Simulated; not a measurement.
**Ta_Al (+2) in a 54-atom cell of AlN (F-43m)**

How does the lattice of AlN (F-43m) respond to Ta_Al at charge +2, and which states lie at the filling edge? The model is a cell of 54 host atoms with 1 Al taken out and 1 Ta put in.

Calculated with an electronic-structure code; plane-wave PAW DFT, r2SCAN; relaxation and single points of a defect supercell at fixed charge in a uniform background.

## 1. The structure

The cell holds 54 atoms: 26 Al, 27 N and 1 Ta. Its edges and angles: a = 9.269 Å, b = 9.269 Å, c = 9.269 Å, α = 60.0°, β = 60.0°, γ = 60.0°. It derives from AlN (space group F-43m). Nearest the centre at fractional (0.333, 0.667, 0.667): Ta35 at 0.00 Å, N34 at 1.89 Å, N30 at 1.89 Å, N18 at 1.89 Å, N36 at 1.89 Å, Al23 at 3.09 Å, Al31 at 3.09 Å, Al5 at 3.09 Å. The cell carries charge +2.

Structure file:

```xyz
54
Lattice="0.0000 6.5542 6.5542 6.5542 0.0000 6.5542 6.5542 6.5542 0.0000" Properties=species:S:1:pos:R:3 pbc="T T T"
Al    0.0000    0.0000    0.0000
N     1.0924    1.0924    1.0924
Al    2.1847    2.1847    0.0000
N     3.2771    3.2771    1.0924
Al    4.3695    4.3695    0.0000
N     5.4618    5.4618    1.0924
Al    2.1847    0.0000    2.1847
N     3.2771    1.0924    3.2771
Al    4.3695    2.1847    2.1847
N     5.4618    3.2771    3.2771
Al    6.5542    4.3695    2.1847
N     7.6466    5.4618    3.2771
Al    4.3695    0.0000    4.3695
N     5.4618    1.0924    5.4618
Al    6.5542    2.1847    4.3695
N     7.6466    3.2771    5.4618
Al    8.7389    4.3695    4.3695
N     9.8313    5.4618    5.4618
Al    0.0000    2.1847    2.1847
N     1.0924    3.2771    3.2771
Al    2.1847    4.3695    2.1847
N     3.2771    5.4618    3.2771
Al    4.3695    6.5542    2.1847
N     5.4618    7.6466    3.2771
Al    2.1847    2.1847    4.3695
N     3.2771    3.2771    5.4618
Al    4.3695    4.3695    4.3695
N     5.4618    5.4618    5.4618
Al    6.5542    6.5542    4.3695
N     7.6466    7.6466    5.4618
Al    4.3695    2.1847    6.5542
N     5.4618    3.2771    7.6466
Al    6.5542    4.3695    6.5542
N     7.6466    5.4618    7.6466
Ta    8.7389    6.5542    6.5542
N     9.8313    7.6466    7.6466
Al    0.0000    4.3695    4.3695
N     1.0924    5.4618    5.4618
Al    2.1847    6.5542    4.3695
N     3.2771    7.6466    5.4618
Al    4.3695    8.7389    4.3695
N     5.4618    9.8313    5.4618
Al    2.1847    4.3695    6.5542
N     3.2771    5.4618    7.6466
Al    4.3695    6.5542    6.5542
N     5.4618    7.6466    7.6466
Al    6.5542    8.7389    6.5542
N     7.6466    9.8313    7.6466
Al    4.3695    4.3695    8.7389
N     5.4618    5.4618    9.8313
Al    6.5542    6.5542    8.7389
N     7.6466    7.6466    9.8313
Al    8.7389    8.7389    8.7389
N     9.8313    9.8313    9.8313
```

Known beforehand: the electronic dielectric constant, 4.64, and the static one, 8.51, computed on the host (DFPT, PBEsol, on the r2SCAN cell), and a cell off the functional's own equilibrium shifts the ionic part.

The cell's shortest repeat is 9.3 Å.

## 2. Relaxing the atoms, r2SCAN

Each atom starts 0.05 Å or so off its site in a random direction: a symmetric start keeps its symmetry, and would miss off-centre moves and Jahn–Teller distortions. Forces are taken at one point at (¼, ¼, ¼). The cell holds 2 electrons fewer than the neutral one, with a uniform background that keeps it neutral on the whole.

The input, qp2.relax/input.yaml:

```yaml
crystal:
  lattice:
    - [0.0, 2.18472995, 2.18472995]
    - [2.18472995, 0.0, 2.18472995]
    - [2.18472995, 2.18472995, 0.0]
  atoms:
    - { symbol: Al, position: [0.0, 0.0, 0.0] }
    - { symbol: "N", position: [0.25, 0.25, 0.25] }
  supercell: [3, 3, 3]
  defects: [{ substitution: { at: 34, symbol: Ta } }]
total_charge: 2
basis:
  ecutwfc: 500
  xc_grid: 2
hamiltonian:
  xc: r2scan
  pseudopotentials: { kind: paw, paw: { folder: soft_1 } }
kpoints:
  mp_grid: { grid: [1, 1, 1], shift: [0.25, 0.25, 0.25] }
scf:
  occupations: { method: fixed }
  max_iter: 60
output:
  forces: true
  charged_corrections: { epsilon: 4.64, static_epsilon: 8.51 }
relax:
  f_tol: 0.02
  max_steps: 80
  random_displacement: { amplitude: 0.05, seed: 9314 }
checkpoint:
  write: "../qp2.relax.run"
  compress: false
  write_wavefunctions: true
  write_every: 100000
```

Launch:

```bash
$ dft run input.yaml --threads 4 --pin off --max-ram 7536MiB --backend cpu --events-out ev --progress --plain --runs-dir out
```

Numbers of over 12 decimals in the logs are rounded to 6 here.

What it wrote:

```text
[... repeated set-up lines and file paths are left out, and long positions are rounded to six places ...]
Engine: dft, aarch64-unknown-linux-gnu
Pseudopotentials: kind: paw
Pseudopotential: Al, paw, valence charge 3, recommended cutoff 500 eV (meta_gga), soft_1/Al.paw
Pseudopotential: N, paw, valence charge 5, recommended cutoff 500 eV (meta_gga), soft_1/N.paw
Pseudopotential: Ta, paw, valence charge 13, recommended cutoff 500 eV (meta_gga), soft_1/Ta.paw
Functional definition: r2SCAN
  parameter k0 = 0.174
  parameter k1 = 0.065
  parameter a1 = 4.9479
  exchange = r2scan_x(k0 = k0, k1 = k1, a1 = a1)
  correlation = r2scan_c
Crystal: 54 atoms, lattice volume = 563.102 Å³
Basis set: ecut = 500 eV, 14331 PW (Γ), exchange–correlation on 144×144×144 points (8 copies of the dense FFT grid, shifted against one another)
Bands: 166, of which v1, the nominal top of the filled ones, is band 112 counted from 1 (111 counted from 0)
Symmetry: 1 space group operations
k-points: 1
Non-local potential: Al, projectors of the file, l = 0: 2, l = 1: 2, l = 2: 1
Non-local potential: N, projectors of the file, l = 0: 2, l = 1: 2, l = 2: 1
Non-local potential: Ta, projectors of the file, l = 0: 3, l = 1: 2, l = 2: 2, l = 3: 1
PAW form: soft (Blöchl's): semilocal exchange-correlation on the pseudo side does not see the compensation charge
PAW frozen core: Al, regenerated for the run's functional (the file was generated under x = pbe(κ = 0.804, μ = 0.219515), c = pbe(β = 0.066725))
PAW frozen core: N, regenerated for the run's functional (the file was generated under x = pbe(κ = 0.804, μ = 0.219515), c = pbe(β = 0.066725))
PAW frozen core: Ta, regenerated for the run's functional (the file was generated under x = pbe(κ = 0.804, μ = 0.219515), c = pbe(β = 0.066725))
PAW one-centre angular grid: Al, 302 points (default); XC on 160 Gauss nodes
PAW one-centre angular grid: N, 302 points (default); XC on 160 Gauss nodes
PAW one-centre angular grid: Ta, 590 points (default); XC on 160 Gauss nodes
Initial density: superposition of atomic densities (chi_scale 0.1, normalization cell, long waves kept (reshape's long-wave potential 0.21 eV rms))
Initial wavefunctions: pseudopotential atomic-orbital guess
Functional: x = r2scan, c = r2scan; τ floored in thin density (d = 2e-4 eV/Å³)
SCF iter   1: F=—  HF=-34518.932090 eV  |F-HF|=—  |Δ(HF+E_count)|=         —  Δρ=1.44e-1  dr2=1.43e2  dr2_τ=1.56e1  ethr=3.10e-3  ⟨swp⟩=5.0  Hψ=568  notcnv=0  defer=52
preconditioner: auto → Resta (q_TF=auto, 2.340 Å⁻¹)  ε∞=3.4  [insulator: Δε(μ)=3.777 eV  Ē_g=14.913 eV  n_scr=112 (ndim 8)  ℏωp=23.0 eV  f_vac=0.000  ε∞_Penn≈3.4]
SCF iter   2: F=—  HF=-34482.457796 eV  |F-HF|=—  |Δ(HF+E_count)|=    3.65e1  Δρ=4.91e-2  dr2=1.07e1  dr2_τ=3.16e0  ethr=3.10e-3  ⟨swp⟩=3.0  Hψ=322  notcnv=0  defer=52
SCF iter   3: F=—  HF=-34484.704288 eV  |F-HF|=—  |Δ(HF+E_count)|=    2.25e0  Δρ=2.48e-2  dr2=2.37e0  dr2_τ=1.77e-1  ethr=3.10e-3  ⟨swp⟩=3.0  Hψ=206  notcnv=0  defer=52
SCF iter   4: F=—  HF=-34485.065036 eV  |F-HF|=—  |Δ(HF+E_count)|=   3.61e-1  Δρ=6.90e-3  dr2=3.37e-1  dr2_τ=8.71e-2  ethr=1.06e-3  ⟨swp⟩=2.0  Hψ=219  notcnv=0  defer=52
SCF iter   5: F=—  HF=-34485.018160 eV  |F-HF|=—  |Δ(HF+E_count)|=   4.69e-2  Δρ=1.81e-3  dr2=1.55e-2  dr2_τ=4.07e-3  ethr=1.50e-4  ⟨swp⟩=3.0  Hψ=230  notcnv=0  defer=52
SCF iter   6: F=—  HF=-34485.017997 eV  |F-HF|=—  |Δ(HF+E_count)|=   1.63e-4  Δρ=5.59e-4  dr2=1.21e-3  dr2_τ=1.20e-4  ethr=6.93e-6  ⟨swp⟩=2.0  Hψ=228  notcnv=0  defer=52
SCF iter   7: F=—  HF=-34485.018393 eV  |F-HF|=—  |Δ(HF+E_count)|=   3.96e-4  Δρ=1.33e-4  dr2=9.59e-5  dr2_τ=1.19e-5  ethr=5.42e-7  ⟨swp⟩=2.0  Hψ=249  notcnv=0  defer=52
SCF iter   8: F=—  HF=-34485.018397 eV  |F-HF|=—  |Δ(HF+E_count)|=   3.56e-6  Δρ=4.65e-5  dr2=1.14e-5  dr2_τ=1.85e-6  ethr=4.46e-9  ⟨swp⟩=4.0  Hψ=502  notcnv=0
SCF iter   9: F=-34485.018396 eV  HF=-34485.018396 eV  |F-HF|=6.90e-8  |Δ(HF+E_count)|=   9.65e-7  Δρ=7.89e-6  dr2=2.60e-7  dr2_τ=7.87e-8  ethr=4.46e-9  ⟨swp⟩=3.0  Hψ=394  notcnv=0
SCF 1 converged in 9 iterations: F = -34485.018396 eV  dr2 = 2.60e-7
  greatest PAW one-centre occupation: 1.000 electrons in one spin orbital (limit 2), on the Ta atom at site 34 (counted from 0), in its partial waves of l = 0
relax step   1: F+E_penalty+E_count = -34485.01839573 eV  Δ(F+E_penalty+E_count) = +0.000e0 eV  max|allowed force component| = 3.054e0 eV/Å  Δτ_max = 0.0000 Å  (9 SCF iters, dr2 threshold 1.00e-5 eV, accepted)
[... the SCF cycles and remarks between the steps are left out from here to the last step ...]
relax step   2: F+E_penalty+E_count = -34487.12816816 eV  Δ(F+E_penalty+E_count) = -2.110e0 eV  max|allowed force component| = 1.346e0 eV/Å  Δτ_max = 0.0926 Å  (6 SCF iters, dr2 threshold 1.00e-4 eV, accepted)
relax step   3: F+E_penalty+E_count = -34487.64430611 eV  Δ(F+E_penalty+E_count) = -5.161e-1 eV  max|allowed force component| = 3.310e-1 eV/Å  Δτ_max = 0.0704 Å  (6 SCF iters, dr2 threshold 1.00e-4 eV, accepted)
relax step   4: F+E_penalty+E_count = -34487.67290503 eV  Δ(F+E_penalty+E_count) = -2.860e-2 eV  max|allowed force component| = 5.940e-2 eV/Å  Δτ_max = 0.0375 Å  (6 SCF iters, dr2 threshold 6.85e-6 eV, accepted)
relax step   5: F+E_penalty+E_count = -34487.67240845 eV  Δ(F+E_penalty+E_count) = +4.966e-4 eV  max|allowed force component| = 6.357e-2 eV/Å  Δτ_max = 0.0068 Å  (6 SCF iters, rejected (line search))
SCF iter   1: F=—  HF=-34487.674369 eV  |F-HF|=—  |Δ(HF+E_count)|=         —  Δρ=3.76e-4  dr2=7.54e-4  dr2_τ=2.78e-3  ethr=3.40e-6  ⟨swp⟩=4.0  Hψ=327  notcnv=0  defer=52
SCF iter   2: F=—  HF=-34487.674496 eV  |F-HF|=—  |Δ(HF+E_count)|=   1.28e-4  Δρ=1.98e-4  dr2=2.05e-4  dr2_τ=7.81e-6  ethr=3.37e-7  ⟨swp⟩=2.0  Hψ=242  notcnv=0  defer=51
SCF iter   3: F=—  HF=-34487.674443 eV  |F-HF|=—  |Δ(HF+E_count)|=   5.36e-5  Δρ=7.18e-5  dr2=3.19e-5  dr2_τ=7.55e-6  ethr=9.16e-8  ⟨swp⟩=2.0  Hψ=227  notcnv=0  defer=45
SCF iter   4: F=—  HF=-34487.674182 eV  |F-HF|=—  |Δ(HF+E_count)|=   2.61e-4  Δρ=2.12e-5  dr2=1.82e-6  dr2_τ=1.97e-7  ethr=1.42e-8  ⟨swp⟩=2.0  Hψ=215  notcnv=0  defer=45
SCF iter   5: F=—  HF=-34487.674182 eV  |F-HF|=—  |Δ(HF+E_count)|=   5.37e-7  Δρ=6.43e-6  dr2=2.40e-7  dr2_τ=3.76e-8  ethr=8.12e-10  ⟨swp⟩=2.0  Hψ=218  notcnv=0  defer=45
SCF iter   6: F=-34487.674182 eV  HF=-34487.674182 eV  |F-HF|=9.79e-9  |Δ(HF+E_count)|=   2.48e-8  Δρ=1.91e-6  dr2=2.11e-8  dr2_τ=2.58e-9  ethr=4.46e-11  ⟨swp⟩=4.0  Hψ=413  notcnv=0
SCF 6 converged in 6 iterations: F = -34487.674182 eV  dr2 = 2.11e-8
relax step   6: F+E_penalty+E_count = -34487.67418238 eV  Δ(F+E_penalty+E_count) = -1.277e-3 eV  max|allowed force component| = 6.496e-3 eV/Å  Δτ_max = 0.0034 Å  (6 SCF iters, accepted)
NSCF: frozen V_eff on 1 k-points
the band table was solved once a step of the walk had ended and its energy, with any forces and stress, was formed, with the checks that follow a solve (981 applications of the Hamiltonian). They found nothing against the state; [...]
iter 1 solved again at ethr=9.44e-12 eV; its pass at ethr=3.10e-3 eV (dr2=2.11e-8 eV) is discarded
SCF iter   1: F=—  HF=-34487.674182 eV  |F-HF|=—  |Δ(HF+E_count)|=         —  Δρ=1.91e-6  dr2=2.11e-8  dr2_τ=2.58e-9  ethr=9.44e-12  ⟨swp⟩=1.0  Hψ=461  notcnv=0
SCF iter   2: F=-34487.674182 eV  HF=-34487.674182 eV  |F-HF|=2.62e-10  |Δ(HF+E_count)|=   2.43e-9  Δρ=7.45e-7  dr2=3.41e-9  dr2_τ=4.46e-10  ethr=9.43e-12  ⟨swp⟩=3.0  Hψ=386  notcnv=0
SCF 7 converged in 2 iterations: F = -34487.674182 eV  dr2 = 3.41e-9
NSCF: frozen V_eff on 1 k-points
the band table was solved once a step of the walk had ended and its energy, with any forces and stress, was formed, with the checks that follow a solve (640 applications of the Hamiltonian). They found nothing against the state; [...]
SCF converged after 2 iterations
Free energy (F): -34487.674182 eV
Harris-Foulkes:  -34487.674182 eV  (|F-HF|=2.62e-10)
Internal energy: -34487.674182 eV  (E = F + TS)
E sigma→0 (E₀):  -34487.674182 eV
Fermi energy:    7.144978 eV
--- Per-component energies (eV) ---
  E_band       = 105.903869
  E_kinetic    = 4609.735589
  E_local      = -6932.209373  (includes V_loc(G=0)·N_el)
  E_nonlocal   = 1154.626237
  E_hartree    = 2620.733235
  E_xc         = -2850.947437
  E_vxc        = -3382.966904  (∫ρ·V_xc dr)
  E_paw        = -24191.562469  (= ΣΔE_a)
  E_vpaw       = -764.344526  (= ΣTr[D̂ρ^β])
  E_aug_tail   = -0.000175  (compensation charges beyond the density's cutoff)
  E_vtau       = 179.596565  (kinetic-family band-sum trace: ∫τ·v_τ [+ j·A + Jᵃ·Aᵃ] dr)
  E_ewald      = -8894.932191
  E_core_change = -3.117598  (= ΣΔE_core)
  E_smearing   = -0.000000  (= −TS)
  E_closure    = -0.000000  (closes the sum)
  E_deformation_potential = 35.250164  (in the stress; not in F)
  Σ components = -34487.674182   (vs F -34487.674182, Δ=0.00e0)
--- Forces (eV/Å), atoms counted from 1 ---
  atom   1  Al    -0.00079075    -0.00199355     0.00418781
  atom   2  N     -0.00147834     0.00045363     0.00118181
  [... 2 atoms left out ...]
  atom   5  Al     0.00250037    -0.00238023     0.00376488
  [... 7 atoms left out ...]
  atom  13  Al     0.00232185    -0.00029862    -0.00112528
  [... 4 atoms left out ...]
  atom  18  N     -0.00193069     0.00327864    -0.00273753
  [... 4 atoms left out ...]
  atom  23  Al    -0.00110049    -0.00086158     0.00130926
  [... 6 atoms left out ...]
  atom  30  N      0.00139445     0.00066601    -0.00450664
  atom  31  Al    -0.00059391    -0.00068822     0.00093943
  [... 2 atoms left out ...]
  atom  34  N      0.00042861    -0.00114221    -0.00219460
  atom  35  Ta     0.00055733    -0.00227281     0.00399787
  atom  36  N      0.00136022     0.00119804    -0.00563935
  [... 16 atoms left out ...]
  atom  53  Al    -0.00058652    -0.00201856    -0.00035868
  [... 1 atom left out ...]
  max |Σ_I F_I| component: 2.44e-2 eV/Å
--- Charged-cell corrections in eV (Makov–Payne, q = +2.000 e, ε = 8.510) ---
  F (periodic)     = -34487.674182  (uncorrected; the corrections below are reported, never added to it)
  E_corr1          = +1.183667  (monopole, q²α_M/2εL)
  F Makov-Payne    = -34486.490515  (F + E_corr1; no measured alignment; for a localised charge, not one spread in a band: unchecked)
  no potential alignment in this run, which stands beside a crystal: run the host's input off dft write-host-input, and read the two finished runs by dft place-levels (neither reads a slab, a wire or a sheet, whose cell leaves a vacuum)
--- Band table (eV) ---
  k-point 0: bands = ["-61.7604", "-27.8411", "-27.8234", "-27.8232", [... 158 left out ...] "18.3136", "18.5674", "18.5683", "18.6694"]
--- Relaxed structure (6 steps of the walk, 5 accepted, 0 SCFs on fresh bases) ---
  F+E_penalty+E_count = -34487.67418238 eV   max|allowed force component| = 6.496e-3 eV/Å
  atoms:
    - { symbol: Al, position: [-0.001546, 0.000476, 0.000928] }
    - { symbol: N, position: [0.083116, 0.083077, 0.083494] }
    [... 2 atoms left out ...]
    - { symbol: Al, position: [-0.005010, 0.008499, 0.664528] }
    [... 7 atoms left out ...]
    - { symbol: Al, position: [-0.004965, 0.664175, 0.008781] }
    [... 4 atoms left out ...]
    - { symbol: N, position: [0.076832, 0.752181, 0.752417] }
    [... 4 atoms left out ...]
    - { symbol: Al, position: [0.330556, 0.007844, 0.664410] }
    [... 6 atoms left out ...]
    - { symbol: N, position: [0.418671, 0.410332, 0.752415] }
    - { symbol: Al, position: [0.330612, 0.664089, 0.008090] }
    [... 2 atoms left out ...]
    - { symbol: N, position: [0.418703, 0.752151, 0.410532] }
    - { symbol: Ta, position: [0.332157, 0.665637, 0.665868] }
    - { symbol: N, position: [0.417472, 0.750949, 0.751148] }
    [... 16 atoms left out ...]
    - { symbol: Al, position: [0.674371, 0.664065, 0.664393] }
    [... 1 atom left out ...]
```

Wall time 56 s (4 threads of Arm Neoverse V1, shared host); peak memory 1.2 GiB; 3.6 min of CPU time.

Relaxation path:

| step | energy less that of the first step (eV) | largest force component (eV/Å) |
| --- | --- | --- |
| 1 | 0.0000 | 3.0538 |
| 2 | -2.1098 | 1.3459 |
| 3 | -2.6259 | 0.3310 |
| 4 | -2.6545 | 0.0594 |
| 5 | -2.6540 | 0.0636 |
| 6 | -2.6558 | 0.0065 |

Relaxation step 5 was tried and not accepted.

The atoms that moved most (Å, from the sites as typed, ahead of the random displacement, the mean shift of all atoms taken out):

| atom | dx | dy | dz | length |
| --- | --- | --- | --- | --- |
| Al33 | -0.047 | -0.047 | -0.027 | 0.072 |
| Al29 | -0.047 | -0.028 | -0.047 | 0.072 |
| Al17 | -0.027 | -0.047 | -0.047 | 0.071 |
| Al51 | -0.044 | 0.028 | 0.044 | 0.068 |
| Al21 | 0.028 | -0.044 | 0.044 | 0.068 |
| Al47 | -0.044 | 0.044 | 0.028 | 0.068 |
| Al5 | 0.044 | -0.044 | 0.028 | 0.068 |
| Al25 | 0.028 | 0.043 | -0.044 | 0.068 |

The largest force component ends at 0.0065 eV/Å, within the tolerance of 0.02 eV/Å. The energy fell by 2.66 eV, counted from the randomly displaced start.

Neighbours of Ta35 at the end:

| atom | distance (Å) |
| --- | --- |
| N30 | 1.932 |
| N18 | 1.932 |
| N34 | 1.933 |
| N36 | 1.937 |
| Al17 | 3.142 |
| Al29 | 3.143 |
| Al33 | 3.143 |
| Al21 | 3.152 |
| Al47 | 3.152 |
| Al51 | 3.152 |
| Al5 | 3.152 |
| Al13 | 3.152 |
| Al25 | 3.152 |
| Al31 | 3.158 |
| Al23 | 3.158 |
| Al53 | 3.158 |

(Part 1 of 2 ends here.)

[Logs are printed without paths, hosts, clocks, repeated set-up lines and the standing remarks that a program may print on its own settings, such as how far it seeks lower states.]

[Hosts, paths, dates, database ids (printed as entryN), source tags and the programs' standing remarks are cut or masked in the printed files.]

[A defect's name tells the site on which it was built; relaxed atoms can leave that site.]

[For some hosts the program warned that the k-mesh of the response run may be too coarse for force constants and the static dielectric constant; such warnings are not shown here.]
